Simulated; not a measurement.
# A low-energy model for CrOBr (Pmmn): bands, U and J, part 2 of 2

Aim: U, U′ and J for the Cr d shell of CrOBr (Pmmn).

Non-magnetic PBEsol, then constrained RPA, plane waves, PAW.

So far: The structure; PBEsol bands and orbital weights.

**3. Constrained RPA: Cr d, bands v3 to c7, 6×4×2 mesh, medium accuracy**

Constrained RPA screens the interaction with every transition except those inside the target bands, which a later many-body model would treat itself.

This step: constrained RPA on PBEsol, plane waves, PAW.

Contents of input.yaml:

```yaml
crystal:
  lattice:
    - [0.0, 0.0, 3.232]
    - [0.0, -3.863, 0.0]
    - [8.36, 0.0, 0.0]
  atoms:
    - { symbol: Cr, position: [0.5, 0.5, 0.102] }
    - { symbol: Cr, position: [0.0, 0.0, 0.898] }
    - { symbol: Br, position: [0.0, 0.5, 0.32] }
    - { symbol: Br, position: [0.5, 0.0, 0.68] }
    - { symbol: O, position: [0.0, 0.5, 0.965] }
    - { symbol: O, position: [0.5, 0.0, 0.035] }
kpoints:
  mp_grid: { grid: [8, 6, 4] }
hamiltonian:
  xc: pbesol
scf:
  occupations: { method: gaussian, width: 0.08 }
  n_extra_bands: 24
  max_iter: 150
  lower_state_search: "off"
output:
  crpa:
    kmesh: [6, 4, 2]
    target_bands: [v3, c7]
    projections: [{ species: Cr, l: d, shell: 3 }]
  local_orbitals:
    kmesh: [12, 8, 4]
    orbitals: [{ species: Cr, l: d, shell: 3 }]
    window: { bands: [v3, c7] }
    seedname: lo
```

Command:

```sh
dft run input.yaml --threads 4 --pin off --max-ram 9216MiB --backend cpu --events-out ev --progress --plain --runs-dir out
```

Numbers of over 12 decimals in the logs are rounded to 6 here.

Log:

```text
[...]
Crystal: 6 atoms, lattice volume = 104.376 Å³
Basis set: ecut = 420 eV, 2061 PW (Γ)
Bands: 51, of which v1, the nominal top of the filled ones, is band 27 counted from 1 (26 counted from 0)
Symmetry: 8 space group operations
[...]
k-points: 60 of 192
[...]
SCF iter   1: F=—  HF=-13293.393872 eV  |F-HF|=—  |Δ(HF+E_count)|=         —  Δρ=9.64e-3  dr2=6.51e-2  ethr=1.77e-3  ⟨swp⟩=6.3  Hψ=13944  notcnv=0  defer=508
[...]
SCF iter  11: F=-13293.382887 eV  HF=-13293.382887 eV  |F-HF|=7.86e-9  |Δ(HF+E_count)|=   6.58e-9  Δρ=2.47e-6  dr2=1.12e-8  ethr=1.85e-10  ⟨swp⟩=11.1  Hψ=14204  notcnv=0
SCF 1 converged in 11 iterations: F = -13293.382887 eV  dr2 = 1.12e-8
[...]
NSCF: frozen V_eff on 109 k-points
[...]
cRPA screening: q 1/48
cRPA screening: q 2/48
cRPA screening: q 3/48
cRPA screening: q 5/48 (q-point 4)
cRPA screening: q 7/48 (q-point 5)
cRPA screening: q 8/48 (q-point 6)
cRPA screening: q 9/48
cRPA screening: q 11/48 (q-point 10)
cRPA screening: q 13/48 (q-point 11)
cRPA screening: q 15/48 (q-point 12)
cRPA screening: q 17/48 (q-point 13)
cRPA screening: q 19/48 (q-point 14)
cRPA screening: q 21/48 (q-point 15)
cRPA screening: q 23/48 (q-point 16)
cRPA screening: q 25/48 (q-point 17)
cRPA screening: q 27/48 (q-point 18)
cRPA screening: q 29/48 (q-point 19)
cRPA screening: q 31/48 (q-point 20)
cRPA screening: q 33/48 (q-point 21)
cRPA screening: q 35/48 (q-point 22)
cRPA screening: q 37/48 (q-point 23)
cRPA screening: q 39/48 (q-point 24)
cRPA screening: q 41/48 (q-point 25)
cRPA screening: q 42/48 (q-point 26)
cRPA screening: q 43/48 (q-point 27)
cRPA screening: q 45/48 (q-point 28)
cRPA screening: q 47/48 (q-point 29)
cRPA screening: q 48/48 (q-point 30)
SCF converged after 11 iterations
Free energy (F): -13293.382887 eV
[...]
Internal energy: -13293.319983 eV  (E = F + TS)
E sigma→0 (E₀):  -13293.351435 eV
Entropy (-TS):   -0.062904 eV (-10.484 meV/atom)
Fermi energy:    7.782522 eV
[...]
--- Band table (eV; the first three rows and the last of 60) ---
  k-point 0: bands = [... 23 lower, 5.7638, 6.8252, 7.3617, 7.6667, 7.7595, 8.3315, 8.7035, 8.9632, ... 20 higher]
  k-point 1: bands = [... 23 lower, 5.7111, 6.8253, 7.3618, 7.6728, 7.7595, 8.2754, 8.7588, 8.9226, ... 20 higher]
  k-point 2: bands = [... 23 lower, 5.6405, 6.8253, 7.3619, 7.6787, 7.7594, 8.2297, 8.8037, 8.8911, ... 20 higher]
  k-point 59: bands = [... 23 lower, 4.3653, 7.3675, 7.3675, 7.6871, 7.6871, 8.1117, 8.1117, 9.4994, ... 20 higher]
--- cRPA (band scheme, projected local orbitals): target bands 25..34 (1-based), 10 Wannier function(s), 6×4×2 mesh, 68 bands' worth read of 73 solved, ecut_chi 136.0 eV, v(q+G=0) probe_charge, pair densities all_electron ---
  χ-basis size per q: N_G = 364..392
  window electrons = 6.0000, filled by tetrahedron_uncorrected; constrained ε̄⁻¹(q = 0, 0) head = 0.234833; min gauge Gram eig = 0.5739
  Kanamori averages over each shell's own Wannier functions (sites counted from 0, functions from 1):
  Each shell's averages of U are screened by what lies outside the whole window alone: parameters of one model of all the shells.
    Site 0, 3D, 5 of 5 d orbitals (Wannier functions 1, 2, 3, 4, 5; wannier90's mr 1, 2, 3, 4, 5):
      screened: U = 3.8639 eV, U' = 2.9849 eV, J = 0.4289 eV
      screened, to within: U = 8.0e-3 eV, U' = 8.0e-3 eV, J = 5.7e-4 eV
      bare: V = 17.0389 eV, V' = 15.8638 eV, J = 0.5634 eV
[...]
screened: U = 3.8639 eV, U' = 2.9849 eV, J = 0.4289 eV
      screened, to within: U = 8.0e-3 eV, U' = 8.0e-3 eV, J = 5.7e-4 eV
      bare: V = 17.0389 eV, V' = 15.8638 eV, J = 0.5634 eV
  Hermiticity witness max|P − P†| over intra, direct and exchange elements: 1.07e-14 eV (screened), 5.73e-17 eV (bare)
  Reality witness max|Im| over intra, direct and exchange elements: 2.20e-8 eV (screened), 3.06e-12 eV (bare)
```

Wall time 14 min (4 threads of Intel Xeon Platinum 8259CL at 2.50GHz (Skylake/Cascade Lake), shared host); peak memory 0.95 GiB.

This step gave:

- U: 3.864 eV
- U prime (inter-orbital): 2.985 eV
- J: 0.4289 eV
- bare V: 17.04 eV
- bare J: 0.5634 eV
- stated bound on U: 0.007911 eV
- U over bare V: 0.2268
- electrons in the window: 6.000
- head of the constrained inverse dielectric matrix: 0.2348
- least eigenvalue of the projection's overlap: 0.5739
- target functions: 10
- bands in the sums: 68
- r.m.s. miss of the model bands: 3.53e-4 eV
- width of the target bands: 3.452 eV
- weight of the projected orbitals in the window: 0.7758

On the Cr d shell, screening brings the on-site interaction from 17.0 eV down to U = 3.86 eV.

Kanamori averages over each shell's functions. Crpa shells, by row:

```csv
site,element,shell,orbitals,U (eV),U' (eV),J (eV),bare V (eV),bare V' (eV),bare J (eV),bound on U (eV)
1,Cr,3D,5,3.864,2.985,0.4289,17.04,15.86,0.5634,0.007911
2,Cr,3D,5,3.864,2.985,0.4289,17.04,15.86,0.5634,0.007911
```

Projected local orbitals of the target window. The electronic bands at the labelled points (eV, zero at the Fermi level; # counts the bands kept):

```
    point     #1     #2     #3     #4    #5    #6    #7
        Γ  -0.96  -0.42  -0.12  -0.02  0.55  0.92  1.18
  halfway  -0.46   0.00   0.01   0.16  0.41  0.70  0.99
        X  -0.04  -0.04   0.02   0.02  0.25  0.25  1.32
  halfway  -0.37  -0.37  -0.08  -0.08  0.19  0.19  1.66
        S  -0.40  -0.40  -0.15  -0.15  0.40  0.40  1.73
  halfway  -0.27  -0.27  -0.11  -0.11  0.39  0.39  1.50
        Y  -0.45  -0.45   0.04   0.04  0.36  0.36  2.00
  halfway  -0.43  -0.42  -0.10   0.05  0.10  0.34  1.61
        Γ  -0.96  -0.42  -0.12  -0.02  0.55  0.92  1.18
  halfway  -0.96  -0.42  -0.11  -0.02  0.49  0.98  1.14
        Z  -0.96  -0.42  -0.10  -0.02  0.45  1.02  1.11
  halfway  -0.48   0.04   0.06   0.08  0.36  0.73  0.94
        U  -0.08  -0.08   0.01   0.01  0.26  0.26  1.21
  halfway  -0.38  -0.38  -0.05  -0.05  0.13  0.13  1.54
        R  -0.41  -0.41  -0.10  -0.10  0.33  0.33  1.72
  halfway  -0.33  -0.33   0.06   0.06  0.39  0.39  1.50
        T  -0.46  -0.46   0.04   0.04  0.28  0.28  1.88
  halfway  -0.43  -0.43  -0.07  -0.01  0.05  0.39  1.45
        Z  -0.96  -0.42  -0.10  -0.02  0.45  1.02  1.11
jump to X  -0.04  -0.04   0.02   0.02  0.25  0.25  1.32
  halfway  -0.06  -0.06   0.01   0.01  0.26  0.26  1.26
        U  -0.08  -0.08   0.01   0.01  0.26  0.26  1.21
jump to Y  -0.45  -0.45   0.04   0.04  0.36  0.36  2.00
  halfway  -0.45  -0.45   0.04   0.04  0.32  0.32  1.94
        T  -0.46  -0.46   0.04   0.04  0.28  0.28  1.88
jump to S  -0.40  -0.40  -0.15  -0.15  0.40  0.40  1.73
```

The same for Kohn-Sham, solved directly:

```
point     #1     #2     #3     #4    #5    #6    #7
    Γ  -0.96  -0.42  -0.12  -0.02  0.55  0.92  1.18
    X  -0.04  -0.04   0.02   0.02  0.25  0.25  1.32
    S  -0.40  -0.40  -0.15  -0.15  0.40  0.40  1.73
    Y  -0.45  -0.45   0.04   0.04  0.36  0.36  2.00
    Γ  -0.96  -0.42  -0.12  -0.02  0.55  0.92  1.18
    Z  -0.96  -0.42  -0.10  -0.02  0.45  1.02  1.11
    U  -0.08  -0.08   0.01   0.01  0.26  0.26  1.21
    R  -0.41  -0.41  -0.10  -0.10  0.33  0.33  1.72
    T  -0.46  -0.46   0.04   0.04  0.28  0.28  1.88
    Z  -0.96  -0.42  -0.10  -0.02  0.45  1.02  1.11
    X  -0.04  -0.04   0.02   0.02  0.25  0.25  1.32
    U  -0.08  -0.08   0.01   0.01  0.26  0.26  1.21
    Y  -0.45  -0.45   0.04   0.04  0.36  0.36  2.00
    T  -0.46  -0.46   0.04   0.04  0.28  0.28  1.88
```

The first set of electronic bands as a text plot (rows in eV, shown from -1.0 to 1.7 only):

```
    1.6 |      * *      *    *      **      *  *     *
    1.5 |   *** *     **      *      **    *    **    *
    1.4 |  *  *                        *  *            *
    1.3 |   ****               *        **              * **
    1.2 |**                     ** **
    1.1 |  ***                    **    *                *
    1.0 |*                      **  ** *
    0.8 | *                    *      *
    0.7 |  *                         *                  *
    0.6 |   *                         *
    0.5 |**  *                ****
    0.4 |  **      **********     **** *        ***  *** *     *
    0.3 |    ***  *        * **       ***    ***   **   * ***** *
    0.2 |  *     *          *       *    *  *
    0.1 | * *** *          ***       **** **    ** *****    ***
    0.0 |******* *       ***  ******* ******* **  *   ******
   -0.1 |       * *******   ** ****    ** *  *       **  *     **
   -0.2 | *  *   *     ***                            *
   -0.4 |*  *       ***   * *      *  *    *   ****  *         *
   -0.5 |         **       ********  *      ***    *******  *** *
   -0.6 |  *                                           *
   -0.7 |                     *     *
   -0.8 | *                                             *
   -0.9 |*                     *****                     *
         Γ     X    S     Y     Γ Z     U     R     T   Z|XU|T|SR
```

Onsite levels, by row:

```csv
orbital,level less Fermi level (eV)
Cr1 dz2,0.6983
Cr1 dxz,1.665
Cr1 dyz,-0.0125
Cr1 dx2-y2,1.136
Cr1 dxy,0.1823
Cr2 dz2,0.6983
Cr2 dxz,1.665
Cr2 dyz,-0.0125
Cr2 dx2-y2,1.136
Cr2 dxy,0.1823
```

Largest distinct elements between sites. Hoppings, by row:

```csv
from,to,cell,distance (Å),t (eV)
Cr2 dxy,Cr2 dx2-y2,0 1 0,3.863,-0.2392
Cr2 dxz,Cr2 dx2-y2,-1 0 0,3.232,0.19
Cr2 dx2-y2,Cr2 dx2-y2,-1 0 0,3.232,-0.1886
Cr2 dz2,Cr2 dxy,0 -1 0,3.863,-0.1681
Cr2 dz2,Cr2 dz2,0 -1 0,3.863,-0.1515
Cr2 dxy,Cr2 dxy,0 -1 0,3.863,0.1406
Cr2 dyz,Cr1 dxz,0 0 1,3.041,-0.1386
Cr1 dxy,Cr1 dxy,-1 0 0,3.232,0.1308
Cr1 dz2,Cr1 dz2,1 0 0,3.232,0.1283
Cr2 dz2,Cr2 dx2-y2,0 -1 0,3.863,-0.124
Cr1 dxz,Cr1 dxz,2 0 0,6.464,0.1071
Cr1 dyz,Cr1 dyz,0 -1 0,3.863,-0.1047
```

**4. Outcome**

```
Cr d   : U 3.86 eV, U′ 2.98 eV, J 0.43 eV, bare V 17.0 eV
method : constrained RPA on non-magnetic PBEsol, 6×4×2 mesh, static; search for lower states off
```

**Reading.** For Cr d, screening cuts the on-site interaction from 17.04 eV to 3.86 eV (23 %), while J goes only from 0.56 eV to 0.43 eV: the monopole is screened far more than the multipoles. U − 2J differs from U′ by +0.02 eV, so the Kanamori relation holds well. U is 1.1 times the width of the target bands. The parent state is non-magnetic and the interaction static (zero frequency); U depends on the window and the orbitals, so it belongs to this model alone. The bands cross the Fermi level under this constraint, which need not be the crystal's state: magnetic order, correlation or a lattice distortion may open a gap.

[Paths, hosts, dates, memory and timing lines, banners, echoed tables and standing remarks are left out of the program output.]

[Logs are printed without paths, hosts, clocks, repeated set-up lines and the standing remarks that a program may print on its own settings, such as how far it seeks lower states.]

[Runs of the session that timed out or met a known fault of the program may be left out.]

[Hosts, paths, dates, database ids (printed as entryN), source tags and the programs' standing remarks are cut or masked in the printed files.]
